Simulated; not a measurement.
## Fe3Ge: which magnetic order is lowest

Aim: find out whether Fe3Ge carries moments, and which collinear order costs least.

Calculated with an electronic-structure code; PBE; plane-wave spin-polarised DFT, collinear, PAW, self-consistent single point; PAW set soft_1.

## 1. The starting structure

It takes space group P6_3/mmc (No. 194, hexagonal). Conventional cell: a = 5.169 Å, b = 5.169 Å, c = 4.222 Å, α = 90.00°, β = 90.00°, γ = 120.00°. Nearest to Fe lie 8 Fe at 2.50 to 2.67 Å and 4 Ge at 2.58 to 2.61 Å. Nearest to Ge lie 12 Fe at 2.58 to 2.61 Å. Farther neighbours are not listed.

## 2. Order 1, typed as ferro ++++++

The first start has every moment pointing the same way.

The input, input.yaml:

```yaml
crystal:
  lattice:
    - [5.169, 0.0, 0.0]
    - [-2.5845, 4.4764853122, 0.0]
    - [0.0, 0.0, 4.222]
  atoms:
    - { symbol: Fe, position: [0.839, 0.678, 0.25], spin: 2.8 }
    - { symbol: Fe, position: [0.161, 0.839, 0.75], spin: 2.8 }
    - { symbol: Fe, position: [0.322, 0.161, 0.25], spin: 2.8 }
    - { symbol: Fe, position: [0.161, 0.322, 0.75], spin: 2.8 }
    - { symbol: Fe, position: [0.839, 0.161, 0.25], spin: 2.8 }
    - { symbol: Fe, position: [0.678, 0.839, 0.75], spin: 2.8 }
    - { symbol: Ge, position: [0.3333333333, 0.6666666667, 0.25] }
    - { symbol: Ge, position: [0.6666666667, 0.3333333333, 0.75] }
magnetization:
  spin_polarized: true
kpoints:
  mp_grid: { grid: [8, 8, 8] }
hamiltonian:
  xc: pbe
  pseudopotentials: { kind: paw, paw: { folder: soft_1 } }
scf:
  occupations: { method: fermi_dirac, width: 0.05 }
  lower_state_search: "off"
checkpoint:
  write: ground.run
  compress: false
  write_wavefunctions: false
  write_every: 100000
```

Run with:

```bash
dft run input.yaml --threads 8 --pin off --max-ram 15360MiB --backend cpu --events-out ev --progress --plain --runs-dir out
```

Numbers of over 12 decimals in the logs are rounded to 6 here.

The log of the run:

```text
Engine: dft, aarch64-unknown-linux-gnu
Pseudopotentials: kind: paw
Pseudopotential: Fe, paw, valence charge 16, recommended cutoff 420 eV (normal), soft_1/Fe.paw
Pseudopotential: Ge, paw, valence charge 14, recommended cutoff 420 eV (normal), soft_1/Ge.paw
Functional definition: PBE
  parameter kappa = 0.804
  parameter beta = 0.066725
  exchange = pbe_x(kappa = kappa, mu = beta*pi^2/3)
  correlation = pbe_c(beta = beta)
Crystal: 8 atoms, lattice volume = 97.693 Å³
Basis set: ecut = 420 eV, 1881 PW (Γ)
Bands: 85, of which v1, the nominal top of the filled ones, is band 62 counted from 1 (61 counted from 0)
Symmetry: 24 space group operations
Space group: P63/mmc (ITA 194), of the structure as read, at distance tolerance 4.6e-5 Å
Magnetic group: BNS 194.263 (UNI 1493), of the structure as read, at distance tolerance 4.6e-5 Å
k-points: 50 of 512
Non-local potential: Fe, projectors of the file, l = 0: 3, l = 1: 2, l = 2: 3, l = 3: 1
Non-local potential: Ge, projectors of the file, l = 0: 2, l = 1: 2, l = 2: 3, l = 3: 1
PAW form: soft (Blöchl's): semilocal exchange-correlation on the pseudo side does not see the compensation charge
PAW one-centre angular grid: Fe, 590 points (default); XC on 64 Gauss nodes
PAW one-centre angular grid: Ge, 590 points (default); XC on 64 Gauss nodes
Initial density: superposition of atomic densities (chi_scale 0.1, normalization cell)
Starting moments: Σ|m| = 16.8 μB on 6 of 8 sites
Initial wavefunctions: pseudopotential atomic-orbital guess
Functional: x = pbe(κ = 0.804, μ = 0.219515), c = pbe(β = 0.066725)
SCF iter   1: F=—  HF=-35473.465462 eV  |F-HF|=—  |Δ(HF+E_count)|=         —  Δρ=4.79e-2 (↑3.76e-2 ↓4.79e-2)  dr2=3.88e0  dr2_m=1.22e0  M=13.508 μB ∫|m|=14.037 μB  β_m=0.30  ethr=3.10e-3  ⟨swp⟩=4.8  Hψ=26265  notcnv=0  defer=198
preconditioner: auto → Kerker (q_TF=auto, 2.839 Å⁻¹)  [metal: Δε(μ)=0.002 eV  Ē_g=13.349 eV  σ=0.050 eV  W_gap=0.01  n_scr=32 (ndim 8)  ℏωp=32.8 eV  f_vac=0.000  D(μ)=6.24/eV (n_scr^D=70)]
spin=Collinear: Kerker preconditioning applied to the charge; magnetization (m = ρ↑ − ρ↓) channel mixes plain (no charge-response kernel on spin).
SCF iter   2: F=—  HF=-35473.553519 eV  |F-HF|=—  |Δ(HF+E_count)|=   8.81e-2  Δρ=3.41e-2 (↑3.41e-2 ↓3.28e-2)  dr2=2.17e0  dr2_m=7.21e-1  M=13.324 μB ∫|m|=13.972 μB  β_m=0.30  ethr=3.10e-3  ⟨swp⟩=2.0  Hψ=10941  notcnv=0  defer=954
SCF iter   3: F=—  HF=-35473.326171 eV  |F-HF|=—  |Δ(HF+E_count)|=   2.27e-1  Δρ=2.18e-2 (↑2.18e-2 ↓2.07e-2)  dr2=3.26e-1  dr2_m=3.70e-1  M=13.262 μB ∫|m|=13.993 μB  β_m=0.30  ethr=1.75e-3  ⟨swp⟩=2.0  Hψ=11544  notcnv=0  defer=954
SCF iter   4: F=—  HF=-35473.422429 eV  |F-HF|=—  |Δ(HF+E_count)|=   9.63e-2  Δρ=1.54e-2 (↑1.45e-2 ↓1.54e-2)  dr2=1.33e-2  dr2_m=1.93e-1  M=13.206 μB ∫|m|=14.003 μB  β_m=0.30  ethr=2.63e-4  ⟨swp⟩=2.2  Hψ=12884  notcnv=0  defer=954
SCF iter   5: F=—  HF=-35473.499356 eV  |F-HF|=—  |Δ(HF+E_count)|=   7.69e-2  Δρ=1.16e-2 (↑1.10e-2 ↓1.16e-2)  dr2=3.14e-3  dr2_m=1.12e-1  M=13.127 μB ∫|m|=13.981 μB  β_m=0.30  ethr=1.07e-5  ⟨swp⟩=2.5  Hψ=14377  notcnv=0  defer=939
SCF iter   6: F=—  HF=-35473.551165 eV  |F-HF|=—  |Δ(HF+E_count)|=   5.18e-2  Δρ=8.70e-3 (↑8.70e-3 ↓8.39e-3)  dr2=5.59e-4  dr2_m=6.52e-2  M=13.071 μB ∫|m|=13.966 μB  β_m=0.30  ethr=2.53e-6  ⟨swp⟩=2.0  Hψ=15180  notcnv=0  defer=942
SCF iter   7: F=—  HF=-35473.579695 eV  |F-HF|=—  |Δ(HF+E_count)|=   2.85e-2  Δρ=6.51e-3 (↑6.51e-3 ↓6.45e-3)  dr2=1.95e-4  dr2_m=3.75e-2  M=13.030 μB ∫|m|=13.957 μB  β_m=0.30  ethr=4.51e-7  ⟨swp⟩=2.0  Hψ=13959  notcnv=0  defer=942
Mixer restart at iter 7: flushing history
spin-set hold released at iteration 7 (site moments contracting): the magnetisation degrees of freedom join the quasi-Newton model from the next iteration; the mixer history was flushed
SCF iter   8: F=—  HF=-35473.596532 eV  |F-HF|=—  |Δ(HF+E_count)|=   1.68e-2  Δρ=4.92e-3 (↑4.91e-3 ↓4.92e-3)  dr2=1.51e-4  dr2_m=2.16e-2  M=13.001 μB ∫|m|=13.951 μB  β_m=0.65  ethr=1.57e-7  ⟨swp⟩=2.1  Hψ=14031  notcnv=0  defer=941
SCF iter   9: F=—  HF=-35473.618549 eV  |F-HF|=—  |Δ(HF+E_count)|=   2.20e-2  Δρ=3.08e-4 (↑9.95e-5 ↓3.08e-4)  dr2=3.91e-5  dr2_m=2.23e-5  M=12.917 μB ∫|m|=13.936 μB  β_m=0.82  ethr=1.22e-7  ⟨swp⟩=3.2  Hψ=17759  notcnv=0  defer=941
SCF iter  10: F=—  HF=-35473.618631 eV  |F-HF|=—  |Δ(HF+E_count)|=   8.17e-5  Δρ=1.60e-4 (↑1.60e-4 ↓1.04e-4)  dr2=3.05e-5  dr2_m=5.11e-6  M=12.916 μB ∫|m|=13.934 μB  β_m=0.82  ethr=3.15e-8  ⟨swp⟩=2.0  Hψ=12821  notcnv=0  defer=941
SCF iter  11: F=—  HF=-35473.618636 eV  |F-HF|=—  |Δ(HF+E_count)|=   5.89e-6  Δρ=1.18e-4 (↑1.14e-4 ↓1.18e-4)  dr2=3.85e-5  dr2_m=2.10e-7  M=12.915 μB ∫|m|=13.934 μB  β_m=0.64  ethr=2.46e-8  ⟨swp⟩=2.0  Hψ=13722  notcnv=0  defer=941
SCF iter  12: F=—  HF=-35473.618628 eV  |F-HF|=—  |Δ(HF+E_count)|=   8.27e-6  Δρ=3.51e-5 (↑2.29e-5 ↓3.51e-5)  dr2=2.54e-6  dr2_m=7.62e-8  M=12.914 μB ∫|m|=13.933 μB  β_m=0.63  ethr=2.46e-8  ⟨swp⟩=2.0  Hψ=9831  notcnv=0  defer=941
SCF iter  13: F=—  HF=-35473.618628 eV  |F-HF|=—  |Δ(HF+E_count)|=   6.32e-7  Δρ=1.00e-5 (↑6.66e-6 ↓1.00e-5)  dr2=1.37e-7  dr2_m=2.78e-8  M=12.914 μB ∫|m|=13.933 μB  β_m=0.78  ethr=2.05e-9  ⟨swp⟩=2.0  Hψ=11325  notcnv=0  defer=941
SCF iter  14: F=-35473.618628 eV  HF=-35473.618628 eV  |F-HF|=7.30e-9  |Δ(HF+E_count)|=   4.97e-8  Δρ=3.04e-6 (↑3.04e-6 ↓1.23e-6)  dr2=9.85e-9  dr2_m=1.62e-9  M=12.914 μB ∫|m|=13.933 μB  ethr=8.06e-11  ⟨swp⟩=2.2  Hψ=15519  notcnv=0
SCF 1 converged in 14 iterations: F = -35473.618628 eV  dr2 = 9.85e-9
  greatest PAW one-centre occupation: 1.001 electrons in one spin orbital (limit 2), on the Fe atom at site 4 (counted from 0), in its partial waves of l = 1
SCF converged after 14 iterations
Magnetization: 12.9143 μB (68.4572 up, 55.5428 down)
Absolute magnetization: 13.9348 μB (∫|ρ↑−ρ↓|, with the PAW one-centre terms)
Spin contamination: 0.2481 ħ² per cell (⟨S²⟩ above its minimum at these occupations)
Per-site moments (μB) at R_I (Å): [(2.205834, 1.029859), (2.205834, 1.029859), (2.205834, 1.029859), (2.205834, 1.029859), (2.205834, 1.029859), (2.205834, 1.029859), (-0.116204, 1.066312), (-0.116204, 1.066312)]
Free energy (F): -35473.618628 eV
Harris-Foulkes:  -35473.618628 eV  (|F-HF|=7.30e-9)
Internal energy: -35473.584328 eV  (E = F + TS)
E sigma→0 (E₀):  -35473.601478 eV
Entropy (-TS):   -0.034300 eV (-4.287 meV/atom)
Fermi energy:    17.728950 eV
--- Per-component energies (eV) ---
  E_band       = -1426.455339
  E_kinetic    = 2173.597957
  E_local      = -16455.648891  (includes V_loc(G=0)·N_el)
  E_nonlocal   = 2185.066929
  E_hartree    = 7102.742585
  E_xc         = -807.640922
  E_vxc        = -984.067449  (∫ρ·V_xc dr)
  E_paw        = -12328.139020  (= ΣΔE_a)
  E_vpaw       = -2550.897113  (= ΣTr[D̂ρ^β])
  E_aug_tail   = -0.006218  (compensation charges beyond the density's cutoff)
  E_ewald      = -17343.556747
  E_smearing   = -0.034300  (= −TS)
  E_closure    = 0.000000  (closes the sum)
  Σ components = -35473.618628   (vs F -35473.618628, Δ=0.00e0)
```

Wall time 9.3 s (8 threads of Arm Neoverse V2, shared host); peak memory 1 GiB; 63 s of CPU time.

Reading the cycles: dr2 is the Hartree energy of the density residual (eV), the measure of convergence; HF is the Harris–Foulkes estimate of the energy, which meets the free energy F at convergence.

Site moment by atom:

```tsv
atom	site moment (μB)
Fe1	2.21
Fe2	2.21
Fe3	2.21
Fe4	2.21
Fe5	2.21
Fe6	2.21
Ge7	-0.12
Ge8	-0.12
```

The run ends ferromagnetic, with moments up to 2.21 μB.

## 3. Order 2, typed as antiferro +++−−−

Opposed moments come next; the k mesh has the same density, so that energies compare.

input.yaml, the sections that differ from step 2:

```yaml
crystal:
  lattice:
    - [5.169, 0.0, 0.0]
    - [-2.5845, 4.4764853122, 0.0]
    - [0.0, 0.0, 4.222]
  atoms:
    - { symbol: Fe, position: [0.839, 0.678, 0.25], spin: 2.8 }
    - { symbol: Fe, position: [0.161, 0.839, 0.75], spin: 2.8 }
    - { symbol: Fe, position: [0.322, 0.161, 0.25], spin: 2.8 }
    - { symbol: Fe, position: [0.161, 0.322, 0.75], spin: -2.8 }
    - { symbol: Fe, position: [0.839, 0.161, 0.25], spin: -2.8 }
    - { symbol: Fe, position: [0.678, 0.839, 0.75], spin: -2.8 }
    - { symbol: Ge, position: [0.3333333333, 0.6666666667, 0.25] }
    - { symbol: Ge, position: [0.6666666667, 0.3333333333, 0.75] }
output:
  write_density: true
  write_potential: true
  elf: true
  volumetric_format: npy
# magnetization, kpoints, hamiltonian, scf, checkpoint: as in step 2
```

The log of the run:

```text
[...]
Crystal: 8 atoms, lattice volume = 97.693 Å³
Basis set: ecut = 420 eV, 1881 PW (Γ)
Bands: 85, of which v1, the nominal top of the filled ones, is band 62 counted from 1 (61 counted from 0)
Symmetry: 4 space group operations
[...]
k-points: 105 of 512 (time reversal used)
[...]
Starting moments: Σ|m| = 16.8 μB on 6 of 8 sites
Starting magnetic order: antiferromagnet; an inversion exchanges its spin sublattices: spin-degenerate at every k-point
[...]
iter 1 solved again at ethr=2.66e-3 eV; its pass at ethr=3.10e-3 eV (dr2=3.30e0 eV) is discarded
[...]
SCF iter  25: F=-35472.692801 eV  HF=-35472.692801 eV  |F-HF|=1.82e-8  |Δ(HF+E_count)|=   5.36e-9  Δρ=3.97e-6 (↑1.54e-6 ↓3.97e-6)  dr2=2.12e-8  dr2_m=3.77e-9  M=-0.000 μB ∫|m|=12.522 μB  ethr=8.06e-11  ⟨swp⟩=6.4  Hψ=59805  notcnv=0
SCF 1 converged in 25 iterations: F = -35472.692801 eV  dr2 = 2.12e-8
[...]
SCF converged after 25 iterations
Magnetization: -0.0000 μB (62.0000 up, 62.0000 down)
Absolute magnetization: 12.5281 μB (∫|ρ↑−ρ↓|, with the PAW one-centre terms)
[...]
Per-site moments (μB) at R_I (Å): [(2.028604, 1.029859), (1.915586, 1.029859), (2.028604, 1.029859), (-2.028597, 1.029859), (-1.915607, 1.029859), (-2.028597, 1.029859), (0.00068, 1.066312), (-0.000680241, 1.066312)]
Free energy (F): -35472.692801 eV
[...]
Internal energy: -35472.619643 eV  (E = F + TS)
E sigma→0 (E₀):  -35472.656222 eV
Entropy (-TS):   -0.073158 eV (-9.145 meV/atom)
Fermi energy:    17.615188 eV
[...]
--- Band table (eV; the first three rows and the last of 210) ---
  k-point 0 ↑: bands = [... 58 lower, 16.7620, 17.4794, 17.7700, 17.7859, 18.1220, 18.1651, 18.2901, 18.6294, ... 19 higher]
  k-point 1 ↑: bands = [... 58 lower, 16.7225, 17.3808, 17.6919, 17.7425, 18.0818, 18.1290, 18.2486, 18.5638, ... 19 higher]
  k-point 2 ↑: bands = [... 58 lower, 16.6525, 17.1132, 17.4787, 17.5966, 18.0127, 18.0199, 18.2131, 18.3215, ... 19 higher]
  k-point 104 ↓: bands = [... 58 lower, 16.7985, 17.1273, 17.1760, 17.5635, 17.8996, 17.9005, 18.1170, 18.2477, ... 19 higher]
```

Run time: 53 s. Hardware: 8 threads; peak memory 1.5 GiB; 7 min of CPU time.

Site moment by atom:

```tsv
atom	site moment (μB)
Fe1	2.03
Fe2	1.92
Fe3	2.03
Fe4	-2.03
Fe5	-1.92
Fe6	-2.03
Ge7	0.00
Ge8	0.00
```

The run ends antiferromagnetic, with moments up to 2.03 μB, 116 meV an atom above the first run in free energy.

Spin density in the ab plane at fractional z = 0.250, with atoms of Fe and Ge within 0.2 Å of it.

Values in e/Å³, 13 rows by 14 columns, each cell a mean:
```
 0.0  0.0  0.0  0.1  0.1  0.0  0.0  0.0  0.0 -0.1 -0.1  0.0  0.0  0.0
 0.0  0.0  0.0  0.0  0.0  0.0  0.0  0.0  0.0  0.0  0.0  0.0  0.1  0.1
 0.1  0.0  0.0  0.0  0.0  0.0  0.0  0.0  0.0  0.0  0.1  0.3  1.0  0.6
 0.2  0.0  0.0  0.0  0.0  0.0  0.0  0.0  0.0  0.1  0.6  2.3  3.2  1.3
 0.1  0.0  0.0  0.0  0.0  0.0  0.0  0.0  0.0  0.2  1.3  2.9  2.1  0.5
 0.0  0.0  0.0  0.0  0.0  0.0  0.0  0.0  0.0  0.1  0.5  0.8  0.2  0.1
 0.0  0.0  0.0  0.0  0.0  0.0  0.0  0.0  0.0  0.0  0.1  0.1  0.0  0.0
 0.0  0.0  0.0  0.0  0.0  0.0  0.0  0.0  0.0  0.0  0.0  0.0  0.0 -0.1
-0.1  0.0  0.0  0.0  0.1  0.3  0.1  0.0  0.0  0.0  0.0 -0.1 -0.2 -0.3
-0.2  0.0  0.0  0.2  1.1  1.7  0.7  0.1  0.0  0.0 -0.1 -0.6 -1.5 -1.1
-0.1  0.0  0.1  1.1  3.3  2.8  0.6  0.1  0.0 -0.1 -0.6 -2.6 -3.1 -0.9
 0.0  0.0  0.3  1.5  2.4  1.0  0.1  0.0  0.0 -0.2 -1.2 -2.3 -1.2 -0.2
 0.0  0.0  0.1  0.4  0.5  0.2  0.0  0.0  0.0 -0.2 -0.5 -0.4 -0.1  0.0
```
Columns run along a (5.2 Å), rows up along b (5.2 Å). Atoms in or near the plane, at fractional coordinates: Fe at (0.84, 0.68), Fe at (0.32, 0.16), Fe at (0.84, 0.16), Ge at (0.33, 0.67).

Valence density in the ab plane at fractional z = 0.250, with atoms of Fe and Ge within 0.2 Å of it. It is the smooth field of the valence electrons, not physical close to the nuclei.

Ten steps, logarithmic in the rise over the least value, from '_' (0 e/Å³) to '@' (28 e/Å³), each cell a mean:
```
____....____________....____
..________......______..::::
::____..--++==..____..++##**
::__..==%%@@**..__..++%%@@##
____::##@@@@==..__::##@@%%++
____::++**--..____::++**==..
____......________......____
____________________________
..______..----..______..----
::____--##%%**::____::**%%**
::__::##@@@@**..__..**@@@@##
____==##%%##::____--##%%##--
____--++==::______::==++--__
```
Columns run along a (5.2 Å), rows up along b (5.2 Å). Atoms in or near the plane, at fractional coordinates: Fe at (0.84, 0.68), Fe at (0.32, 0.16), Fe at (0.84, 0.16), Ge at (0.33, 0.67).

ELF in the ab plane at fractional z = 0.250, with atoms of Fe and Ge within 0.2 Å of it. It is the smooth field of the valence electrons, not physical close to the nuclei.

Ten even steps from '0' (0.16) to '9' (0.84), each cell a mean:
```
11000233100011
01234334421100
00342113420243
01420003302794
03301024104972
24310243013320
24433432100011
02442101211110
00210010121011
00114630110364
01149930103994
10168411004851
20121012001201
```
Columns run along a (5.2 Å), rows up along b (5.2 Å). Atoms in or near the plane, at fractional coordinates: Fe at (0.84, 0.68), Fe at (0.32, 0.16), Fe at (0.84, 0.16), Ge at (0.33, 0.67).

## 4. Start 3: antiferro +−+−+−

A self-consistent run from these starting moments shows which magnetic state they lead to.

input.yaml, the sections that differ from step 3:

```yaml
crystal:
  lattice:
    - [5.169, 0.0, 0.0]
    - [-2.5845, 4.4764853122, 0.0]
    - [0.0, 0.0, 4.222]
  atoms:
    - { symbol: Fe, position: [0.839, 0.678, 0.25], spin: 2.8 }
    - { symbol: Fe, position: [0.161, 0.839, 0.75], spin: -2.8 }
    - { symbol: Fe, position: [0.322, 0.161, 0.25], spin: 2.8 }
    - { symbol: Fe, position: [0.161, 0.322, 0.75], spin: -2.8 }
    - { symbol: Fe, position: [0.839, 0.161, 0.25], spin: 2.8 }
    - { symbol: Fe, position: [0.678, 0.839, 0.75], spin: -2.8 }
    - { symbol: Ge, position: [0.3333333333, 0.6666666667, 0.25] }
    - { symbol: Ge, position: [0.6666666667, 0.3333333333, 0.75] }
# magnetization, kpoints, hamiltonian, scf, checkpoint: as in step 3
# output: removed
```

The log of the run:

```text
[...]
Crystal: 8 atoms, lattice volume = 97.693 Å³
Basis set: ecut = 420 eV, 1881 PW (Γ)
Bands: 85, of which v1, the nominal top of the filled ones, is band 62 counted from 1 (61 counted from 0)
Symmetry: 12 space group operations
[...]
k-points: 50 of 512 (time reversal used)
[...]
Starting moments: Σ|m| = 16.8 μB on 6 of 8 sites
[...]
Per-site moments (μB) at R_I (Å): [(2.002208, 1.029859), (-2.002208, 1.029859), (2.002208, 1.029859), (-2.002208, 1.029859), (2.002208, 1.029859), (-2.002208, 1.029859), (-0.00918409, 1.066312), (0.00918406, 1.066312)]
Free energy (F): -35472.785640 eV
[...]
Internal energy: -35472.718161 eV  (E = F + TS)
E sigma→0 (E₀):  -35472.751901 eV
Entropy (-TS):   -0.067479 eV (-8.435 meV/atom)
Fermi energy:    17.733418 eV
[...]
[key lines of the parts left out:]
SCF converged after 17 iterations
Magnetization: -0.0000 μB (62.0000 up, 62.0000 down)
```

Run time: 19 s. Hardware: 8 threads; peak memory 1 GiB.

Site moment by atom:

```tsv
atom	site moment (μB)
Fe1	2.00
Fe2	-2.00
Fe3	2.00
Fe4	-2.00
Fe5	2.00
Fe6	-2.00
Ge7	-0.01
Ge8	0.01
```

The run ends antiferromagnetic, with moments up to 2.00 μB, 104 meV an atom above the first run in free energy.

(Continued in part 2 of 2.)

[Logs and program files are shortened in this print: banners, set-up blocks, solver, clock and traceback lines can be left out without a mark of their own.]

[Logs are printed without paths, hosts, clocks, repeated set-up lines and the standing remarks that a program may print on its own settings, such as how far it seeks lower states.]

[Hosts, paths, dates, database ids (printed as entryN), source tags and the programs' standing remarks are cut or masked in the printed files.]

[Where a cell is said to come from a database of computed structures, the database is the Materials Project.]
